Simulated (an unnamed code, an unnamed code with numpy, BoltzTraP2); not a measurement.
## CrO3: Seebeck coefficient, 600 K against p-type doping, fitted and tested on a withheld row

System: CrO3, 1 Cr and 3 O in the cell, space group Amm2. Cell as run: a = 3.057, b = 4.671, c = 4.671 Å, angles 100.1, 90.0, 90.0°, 4 atoms. From the study “Band extrema and thermoelectric coefficients of CrO3”.

Method: DFT PBEsol, scalar-relativistic, plane waves, PAW (unnamed code). Settings shared by all rows: cutoff 420 eV. Semilocal functionals usually give gaps that are too small, and light masses that are too light along with them. The run has no spin, although the cell holds d or f elements that can carry moments.

Boltzmann transport in rigid bands with a constant relaxation time, without phonon drag. Mean of the diagonal.

Results; the value marked ? is withheld:

```
p-type doping (cm⁻³)  Seebeck coefficient, 600 K (μV/K)
            1.000e17                              993.3
            1.000e18                              794.9
            3.000e18                              700.3
            1.000e19                              596.6
            3.000e19                              502.1
            1.000e20                                  ?
            3.000e20                              305.6
            1.000e21                              206.7
```

Q: Choose a law, fit it, and give the withheld Seebeck coefficient, 600 K (p-type doping = 1.000e20 cm⁻³).

**Law.** For a non-degenerate semiconductor the Seebeck coefficient moves by (k/e) ln 10 = 198 μV/K for each decade of carriers, a straight line in log10 n. Only rows with |S| over 200 μV/K (a picked bound, near the onset of degeneracy) and past any maximum of |S| are used. In symbols, S = c0 + c1 log10 n, with Seebeck coefficient, 600 K in μV/K.

**Fit.** Least squares on 7 rows: the means are 19.0616 for log10 n and 585.643 for the value; the sums about the means are Sxx = 11.656 and Sxy = -2295.9. So c1 = Sxy/Sxx = -196.97 and c0 = 585.643 − c1 × 19.0616 = 4340.21.

```csv
p-type doping (cm⁻³),log10 n,computed,fit,computed − fit
1.000e17,17,993.3,991.72,1.58
1.000e18,18,794.9,794.75,0.15
3.000e18,18.477,700.3,700.80,-0.50
1.000e19,19,596.6,597.78,-1.18
3.000e19,19.477,502.1,503.83,-1.73
3.000e20,20.477,305.6,306.86,-1.26
1.000e21,21,206.7,203.84,2.86
```

The slope is -197 μV/K a decade, 99 % of the non-degenerate 198.

**Prediction.** At p-type doping = 1.000e20 cm⁻³, log10 n = 20, so the law predicts 400.81 μV/K. The computed value is 398.8 μV/K, 2.01 below the prediction (0.5 % of it). The row lies between fitted rows, so this is an interpolation. The miss is 1.3 times the rms residual of the fit, 1.55.

Measured cost of this study's runs, whether or not they are used above (unnamed code, PBEsol, CrO3, 4 atoms, cutoff 420 eV), all on 2 threads of Intel Xeon 6975P-C (Granite Rapids), shared host:

| run | k-mesh | dense mesh | runs | wall time |
| --- | --- | --- | --- | --- |
| SCF | 6×4×4 | – | 1 | 1 s |
| cell relaxation | 6×6×6 | – | 1 | 9 s |
| cell relaxation | 10×6×6 | – | 2 | 46 s to 2.1 min each |
| SCF, dense-mesh levels and bands, from a saved state | 10×6×6 | 16×12×12 | 1 | 12 s |
| SCF and states at listed k-points, from a saved state | 10×6×6 | – | 3 | 2.6 to 4.7 s each |

[Launcher and loader lines and one remark on files are left out of these logs.]

[Logs are printed without paths, hosts, clocks, repeated set-up lines and the standing remarks that a program may print on its own settings, such as how far it seeks lower states.]

[Hosts, paths, dates, database ids (printed as entryN), source tags and the programs' standing remarks are cut or masked in the printed files.]
